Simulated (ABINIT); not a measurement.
Two runs on Ag3SI (R3).

Symmetry: R3, No. 146, trigonal system. Conventional cell: a = 6.883 Å, b = 6.883 Å, c = 8.430 Å, α = 90.00°, β = 90.00°, γ = 120.00°. Nearest to Ag lie 2 S at 2.52 to 2.54 Å and 4 Ag at 3.01 to 3.11 Å and 2 I at 3.02 to 3.16 Å. Nearest to S lie 6 Ag at 2.52 to 2.54 Å. I has 6 Ag at 3.02 to 3.16 Å nearest. Farther neighbours and most contacts between anions are not listed.

```xyz
5
Lattice="3.4417 1.9871 2.8101 -3.4417 1.9871 2.8101 0.0000 -3.9741 2.8101" Properties=species:S:1:pos:R:3 pbc="T T T"
Ag   -1.2373    2.7511    4.0382
Ag   -1.7639   -2.4471    4.0382
Ag    3.0012   -0.3040    4.0382
S     0.0000    0.0000    0.2689
I     0.0000    0.0000    4.2152
```

The cell and positions come from the Crystallography Open Database and are kept as given unless a step says otherwise. Spin-orbit coupling is left out unless a run names it.

The first (ABINIT, G0W0 on LDA, norm-conserving files, 2×2×2 mesh, 175 bands, screening to 141.5 eV, Godby-Needs plasmon pole) moved the gap on the mesh from 0.52 eV to 1.17 eV.

What gap does the second give (ABINIT, G0W0 on LDA, norm-conserving files, 2×2×2 mesh, 379 bands, screening to 217.7 eV, Godby-Needs plasmon pole)?

1.18 eV, that is +0.01 eV from the first. More bands and a higher cutoff deepen the correlation part, unequally for the two edges.

In the G0W0 run levels were corrected at 2 k points alone, so a gap called «on the mesh» is the least over those, and an edge elsewhere would be missed.

The 2×2×2 mesh is coarse for this cell, which bears on the long-range parts of exchange and screening.

Wall times in the study that this comes from, which may hold more runs than are used here (ABINIT, LDA, Ag3SI, 5 atoms, cutoff 39 Ha), all on 4 MPI ranks of Arm Neoverse V2, shared host:

| run | k-mesh | bands | screening cutoff | frequencies | wall time |
| --- | --- | --- | --- | --- | --- |
| SCF | 4×4×4 | – | – | – | 70 s |
| states at fixed density | 2×2×2 | 415 | – | – | 4 min |
| screening | 2×2×2 | 175 | 5.2 Ha | plasmon pole | 63 s |
| G0W0 self-energy | 2×2×2 | 175 | 5.2 Ha | plasmon pole | 24 s |
| screening | 2×2×2 | 379 | 8 Ha | plasmon pole | 3.5 min |
| G0W0 self-energy | 2×2×2 | 379 | 8 Ha | plasmon pole | 2.5 min |

Each time is that of one step. Some steps read the files of earlier runs, which need not all be listed here.

[Paths, hosts, dates, memory and timing lines, banners, echoed tables and standing remarks are left out of the program output.]

[Logs are printed without paths, hosts, clocks, repeated set-up lines and the standing remarks that a program may print on its own settings, such as how far it seeks lower states.]

[Runs of the session that timed out or met a known fault of the program may be left out.]

[Hosts, paths, dates, database ids (printed as entryN), source tags and the programs' standing remarks are cut or masked in the printed files.]

[G0W0 gaps are taken among the corrected bands and points alone; a level outside them can change the order at an edge.]

[Where the unnamed code stands beside ABINIT at settings called matched, ABINIT's density can come from a denser mesh and the files from another edition; pairs whose starting gaps differed by over 0.03 eV were left out, so agreement reads better than it is.]
